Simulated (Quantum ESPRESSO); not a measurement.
# BP (F-43m): potentials for phonons

Wanted: the same phonon run on BP (F-43m) at several levels.

Main program and level: Quantum ESPRESSO 7.5; DFT LDA, scalar-relativistic, plane waves, PseudoDojo norm-conserving pseudopotentials.

**Measured values to reproduce.**

“Thermal expansion coefficients of high thermal conducting BAs and BP materials” (2019, arxiv:1906.04101) reports for BP, zinc blende, by single-crystal XRD (Mo K-alpha) (metal-flux-grown single crystal, 100 K): lattice constant a (cubic a at 100 K) 4.5383 ± 0.0008 Å.

For BP, zinc blende (synthetic BP; powder or crystal not specified, 300 K), “Boron phosphide under pressure: in situ study by Raman scattering and X-ray diffraction” (2015, arxiv:1505.05714) gives, by Raman scattering, 514.5 nm, backscattering: Raman mode (TO at Gamma (T2), ambient spectrum) 794 cm⁻¹ [very weak band; the pressure fit in the same paper quotes about 797 cm-1].

### 1. Set-up

Symmetry: F-43m, No. 216, cubic system. Conventional cell: a = 4.538 Å, b = 4.538 Å, c = 4.538 Å, α = 90.00°, β = 90.00°, γ = 90.00°. Nearest to B lie 4 P at 1.97 Å. Nearest to P lie 4 B at 1.97 Å. Farther neighbours are not listed.

### 2. A first look

A cheap run with smearing and empty bands tells whether the crystal has a gap, which decides between fixed occupations and smearing later on.

File probe.in:

```
 &control
    calculation='scf',
    prefix='x',
    outdir='./tmp',
    pseudo_dir='./pseudo',
    tprnfor=.true.,
    tstress=.true.,
    verbosity='high',
 /
 &system
    ibrav=0,
    nat=2,
    ntyp=2,
    ecutwfc=76.0,
    occupations='smearing',
    smearing='gaussian',
    degauss=0.01,
 /
 &electrons
    conv_thr=1.0d-07,
    mixing_beta=0.7,
    electron_maxstep=100,
 /
ATOMIC_SPECIES
 B      10.8100  B.upf
 P      30.9738  P.upf
CELL_PARAMETERS angstrom
     0.000000000    2.269000000    2.269000000
     2.269000000    0.000000000    2.269000000
     2.269000000    2.269000000    0.000000000
ATOMIC_POSITIONS crystal
 B      0.000000000   0.000000000   0.000000000
 P      0.250000000   0.250000000   0.250000000
K_POINTS automatic
 6 6 6 0 0 0
```

Command:

```console
$ OMP_NUM_THREADS=1 mpirun -n 4 pw.x -nk 4 -in probe.in > probe.out
```

The program printed:

```text
[banners, grids, parts of the stress and lines that vanish by symmetry left out]
Program PWSCF v.7.5
     Message from routine setup:
     using ibrav=0 with symmetry is DISCOURAGED, use correct ibrav instead
[...]
kinetic-energy cutoff     =      76.0000  Ry
     charge density cutoff     =     304.0000  Ry
     scf convergence threshold =      1.0E-07
[...]
Exchange-correlation= SLA  PW   NOGX NOGC
                           (   1   4   0   0   0   0   0)
[...]
24 Sym. Ops. (no inversion) found
[...]
(     0          1          0      )
                  (     0          0          1      )
[...]
( -0.0000000  1.0000000  0.0000000 )
                  ( -0.0000000  0.0000000  1.0000000 )
[...]
(     1          0         -1      )
                  (     0          0         -1      )
[...]
(  0.0000000  1.0000000 -0.0000000 )
[...]
(     1         -1          0      )
                  (     0         -1          0      )
[...]
(  0.0000000 -0.0000000  1.0000000 )
                  (  0.0000000 -1.0000000  0.0000000 )
[...]
number of k points=    16  Gaussian smearing, width (Ry)=  0.0100
[...]
End of self-consistent calculation
[...]
the Fermi energy is     9.6465 ev
!    total energy              =     -19.88979683 Ry
[...]
convergence has been achieved in   6 iterations
[...]
atom    1 type  1   force =     0.00000000    0.00000000    0.00000000
     atom    2 type  2   force =     0.00000000    0.00000000    0.00000000
[...]
Total force =     0.000000     Total SCF correction =     0.000000
[...]
total   stress  (Ry/bohr**3)                   (kbar)     P=      -54.67
[...]
XML data file, charge density, pseudopotentials, collected wavefunctions

   JOB DONE.
```

Wall time 1.7 s (4 MPI ranks of Arm Neoverse V1, shared host).

Numbers from this step:

```yaml
volume_per_atom: 11.68 Å³
pressure: -5.467 GPa
gap_on_the_k_mesh: 1.315 eV
```

A gap of 1.3 eV opens on this mesh, so the crystal is taken as an insulator; the start stands at -5.5 GPa.

### 3. Relaxing the cell and atoms

The relaxation runs at a cutoff a fifth above that of the response, since stress converges more slowly with the basis than frequencies do. Forces and stress are brought to rest with tight thresholds.

File relax.in:

```
 &control
    calculation='vc-relax',
    prefix='x',
    outdir='./tmp',
    pseudo_dir='./pseudo',
    tprnfor=.true.,
    tstress=.true.,
    forc_conv_thr=2.0d-05,
    etot_conv_thr=1.0d-07,
    nstep=40,
 /
 &system
    ibrav=0,
    nat=2,
    ntyp=2,
    ecutwfc=91,
    occupations='fixed',
    nbnd=6,
 /
 &electrons
    conv_thr=1.0d-11,
    mixing_beta=0.7,
    electron_maxstep=100,
 /
 &ions
 /
 &cell
    press_conv_thr=0.2,
 /
ATOMIC_SPECIES
 B      10.8100  B.upf
 P      30.9738  P.upf
CELL_PARAMETERS angstrom
     0.000000000    2.269000000    2.269000000
     2.269000000    0.000000000    2.269000000
     2.269000000    2.269000000    0.000000000
ATOMIC_POSITIONS crystal
 B      0.000000000   0.000000000   0.000000000
 P      0.250000000   0.250000000   0.250000000
K_POINTS automatic
 8 8 8 0 0 0
```

Command:

```console
$ OMP_NUM_THREADS=1 mpirun -n 4 pw.x -nk 4 -in relax.in > relax.out
```

The program printed:

```text
[banners, grids, parts of the stress and lines that vanish by symmetry left out]
[banner, memory and clock lines left out]
Program PWSCF v.7.5

[...]
kinetic-energy cutoff     =      91.0000  Ry
     charge density cutoff     =     364.0000  Ry
     scf convergence threshold =      1.0E-11
[...]
energy convergence thresh.=      1.0E-07
     force convergence thresh. =      2.0E-05
     press convergence thresh. =      2.0E-01
     Exchange-correlation= SLA  PW   NOGX NOGC
                           (   1   4   0   0   0   0   0)
[...]
24 Sym. Ops. (no inversion) found
[...]
number of k points=    29
[...]
End of self-consistent calculation
[...]
highest occupied, lowest unoccupied level (ev):     9.0229   10.2527
!    total energy              =     -19.89097727 Ry
[...]
convergence has been achieved in  10 iterations
[...]
atom    1 type  1   force =     0.00000000    0.00000000    0.00000000
     atom    2 type  2   force =    -0.00000000   -0.00000000   -0.00000000
     Total force =     0.000000     Total SCF correction =     0.000000
[...]
total   stress  (Ry/bohr**3)                   (kbar)     P=      -55.37
[...]
number of bfgs steps    =   0
[...]
CELL_PARAMETERS (angstrom)
[...]
ATOMIC_POSITIONS (crystal)
B                0.0000000000        0.0000000000        0.0000000000
P                0.2500000000        0.2500000000        0.2500000000
[...]
New effective cutoffs (rho, wfc):  369.82   92.73
[...]
End of self-consistent calculation
[...]
highest occupied, lowest unoccupied level (ev):     9.4089   10.6106
!    total energy              =     -19.89196255 Ry
[...]
convergence has been achieved in   7 iterations
[...]
atom    1 type  1   force =     0.00000000    0.00000000    0.00000000
     atom    2 type  2   force =    -0.00000000   -0.00000000    0.00000000
     Total force =     0.000000     Total SCF correction =     0.000000
[...]
total   stress  (Ry/bohr**3)                   (kbar)     P=       -9.32
[...]
number of bfgs steps    =   1
[...]
CELL_PARAMETERS (angstrom)
[...]
ATOMIC_POSITIONS (crystal)
B                0.0000000000        0.0000000000        0.0000000000
P                0.2500000000        0.2500000000        0.2500000000
[...]
New effective cutoffs (rho, wfc):  371.22   93.08
[...]
End of self-consistent calculation
[...]
highest occupied, lowest unoccupied level (ev):     9.4865   10.6826
!    total energy              =     -19.89198868 Ry
[...]
convergence has been achieved in   9 iterations
[...]
atom    1 type  1   force =     0.00000000    0.00000000    0.00000000
     atom    2 type  2   force =    -0.00000000   -0.00000000    0.00000000
     Total force =     0.000000     Total SCF correction =     0.000000
[...]
total   stress  (Ry/bohr**3)                   (kbar)     P=        0.45
[...]
number of bfgs steps    =   2
[...]
CELL_PARAMETERS (angstrom)
[...]
ATOMIC_POSITIONS (crystal)
B                0.0000000000        0.0000000000        0.0000000000
P                0.2500000000        0.2500000000        0.2500000000
[...]
New effective cutoffs (rho, wfc):  371.15   93.06
[...]
End of self-consistent calculation
[...]
highest occupied, lowest unoccupied level (ev):     9.4830   10.6793
!    total energy              =     -19.89198874 Ry
[...]
convergence has been achieved in   6 iterations
[...]
atom    1 type  1   force =     0.00000000   -0.00000000   -0.00000000
     atom    2 type  2   force =     0.00000000   -0.00000000   -0.00000000
     Total force =     0.000000     Total SCF correction =     0.000000
[...]
total   stress  (Ry/bohr**3)                   (kbar)     P=       -0.00
[...]
bfgs converged in   4 scf cycles and   3 bfgs steps
[...]
End of BFGS Geometry Optimization
     Final enthalpy           =     -19.8919887407 Ry
     File ./tmp/x.bfgs deleted, as requested
[...]
CELL_PARAMETERS (angstrom)
[...]
ATOMIC_POSITIONS (crystal)
B                0.0000000000        0.0000000000        0.0000000000
P                0.2500000000        0.2500000000        0.2500000000
[...]
Final scf calculation at the relaxed structure.
[...]
kinetic-energy cutoff     =      91.0000  Ry
     charge density cutoff     =     364.0000  Ry
     scf convergence threshold =      1.0E-13
[...]
press convergence thresh. =      2.0E-01
     Exchange-correlation= SLA  PW   NOGX NOGC
                           (   1   4   0   0   0   0   0)
[...]
24 Sym. Ops. (no inversion) found
[...]
number of k points=    29
[...]
c_bands:  1 eigenvalues not converged
     c_bands:  1 eigenvalues not converged
     c_bands:  1 eigenvalues not converged
     c_bands:  1 eigenvalues not converged
[...]
End of self-consistent calculation
[...]
highest occupied, lowest unoccupied level (ev):     9.4830   10.6793
!    total energy              =     -19.89198659 Ry
[...]
convergence has been achieved in  11 iterations
[...]
atom    1 type  1   force =    -0.00000000   -0.00000000    0.00000000
     atom    2 type  2   force =     0.00000000    0.00000000    0.00000000
     Total force =     0.000000     Total SCF correction =     0.000000
[...]
total   stress  (Ry/bohr**3)                   (kbar)     P=       -0.01
[...]
XML data file, charge density, pseudopotentials, collected wavefunctions
```

The job ended after 12 s (4 MPI ranks).

Step by step:

| step | energy less that of the first step (eV) | largest force (eV/Å) | pressure (GPa) | volume (Å³) |
| --- | --- | --- | --- | --- |
| 1 | 0.0000 | 0.0000 | -5.54 | 23.36 |
| 2 | -0.0134 | 0.0000 | -0.93 | 22.71 |
| 3 | -0.0138 | 0.0000 | 0.04 | 22.58 |
| 4 | -0.0138 | 0.0000 | 0.00 | 22.59 |
| 5 | -0.0137 | 0.0000 | 0.00 | 22.59 |

| conventional cell, symmetrised | before | after | change |
| --- | --- | --- | --- |
| a (Å) | 4.538 | 4.487 | -1.1 % |
| b (Å) | 4.538 | 4.487 | -1.1 % |
| c (Å) | 4.538 | 4.487 | -1.1 % |
| volume (Å³/atom) | 11.68 | 11.29 | -3.3 % |

Final coordinates:

```xyz
2
Lattice="0.0000 2.2436 2.2436 2.2436 0.0000 2.2436 2.2436 2.2436 0.0000" Properties=species:S:1:pos:R:3 pbc="T T T"
B     0.0000    0.0000    0.0000
P     1.1218    1.1218    1.1218
```

The last row of the table of steps is pw.x's closing run on a basis chosen anew for the final cell, so its energy can jump.

Numbers from this step:

```
volume per atom   : 11.29 Å³
pressure          : -0.001 GPa
gap on the k-mesh : 1.196 eV
```

The volume changes by -3.3 % from the cell with which this run began.

### 4. Ground state

The response is built on this ground state, so it is converged far tighter than an energy would need. With a gap, occupations are fixed, which also allows the response to an electric field.

File scf.in:

```
 &control
    calculation='scf',
    prefix='x',
    outdir='./tmp',
    pseudo_dir='./pseudo',
    tprnfor=.true.,
    tstress=.true.,
 /
 &system
    ibrav=0,
    nat=2,
    ntyp=2,
    ecutwfc=76.0,
    occupations='fixed',
    nbnd=6,
 /
 &electrons
    conv_thr=1.0d-12,
    mixing_beta=0.7,
    electron_maxstep=100,
 /
ATOMIC_SPECIES
 B      10.8100  B.upf
 P      30.9738  P.upf
CELL_PARAMETERS angstrom
     0.000000000    2.243617474    2.243617474
     2.243617474    0.000000000    2.243617474
     2.243617474    2.243617474    0.000000000
ATOMIC_POSITIONS crystal
 B      0.000000000   0.000000000   0.000000000
 P      0.250000000   0.250000000   0.250000000
K_POINTS automatic
 8 8 8 0 0 0
```

Command:

```console
$ OMP_NUM_THREADS=1 mpirun -n 4 pw.x -nk 4 -in scf.in > scf.out
```

The program printed:

```text
[banners, grids, parts of the stress and lines that vanish by symmetry left out]
[banner, memory and clock lines left out]
Program PWSCF v.7.5

[...]
kinetic-energy cutoff     =      76.0000  Ry
     charge density cutoff     =     304.0000  Ry
     scf convergence threshold =      1.0E-12
[...]
Exchange-correlation= SLA  PW   NOGX NOGC
                           (   1   4   0   0   0   0   0)
[...]
24 Sym. Ops. (no inversion) found
[...]
number of k points=    29
[...]
End of self-consistent calculation
[...]
highest occupied, lowest unoccupied level (ev):     9.4832   10.6794
!    total energy              =     -19.89193133 Ry
[...]
convergence has been achieved in  10 iterations
[...]
atom    1 type  1   force =    -0.00000000    0.00000000   -0.00000000
     atom    2 type  2   force =     0.00000000   -0.00000000   -0.00000000
     Total force =     0.000000     Total SCF correction =     0.000000
[...]
total   stress  (Ry/bohr**3)                   (kbar)     P=       -0.44
[...]
XML data file, charge density, pseudopotentials, collected wavefunctions
```

Wall time 2.9 s (4 MPI ranks).

Read from the output:

* pressure: -0.04400 GPa

The cell stands at -0.044 GPa, close enough for phonons.

[end of part 1 of 3]

[Host names and launcher messages were left out of these logs when they were recorded.]

[Logs are printed without paths, hosts, clocks, repeated set-up lines and the standing remarks that a program may print on its own settings, such as how far it seeks lower states.]

[Hosts, paths, dates, database ids (printed as entryN), source tags and the programs' standing remarks are cut or masked in the printed files.]
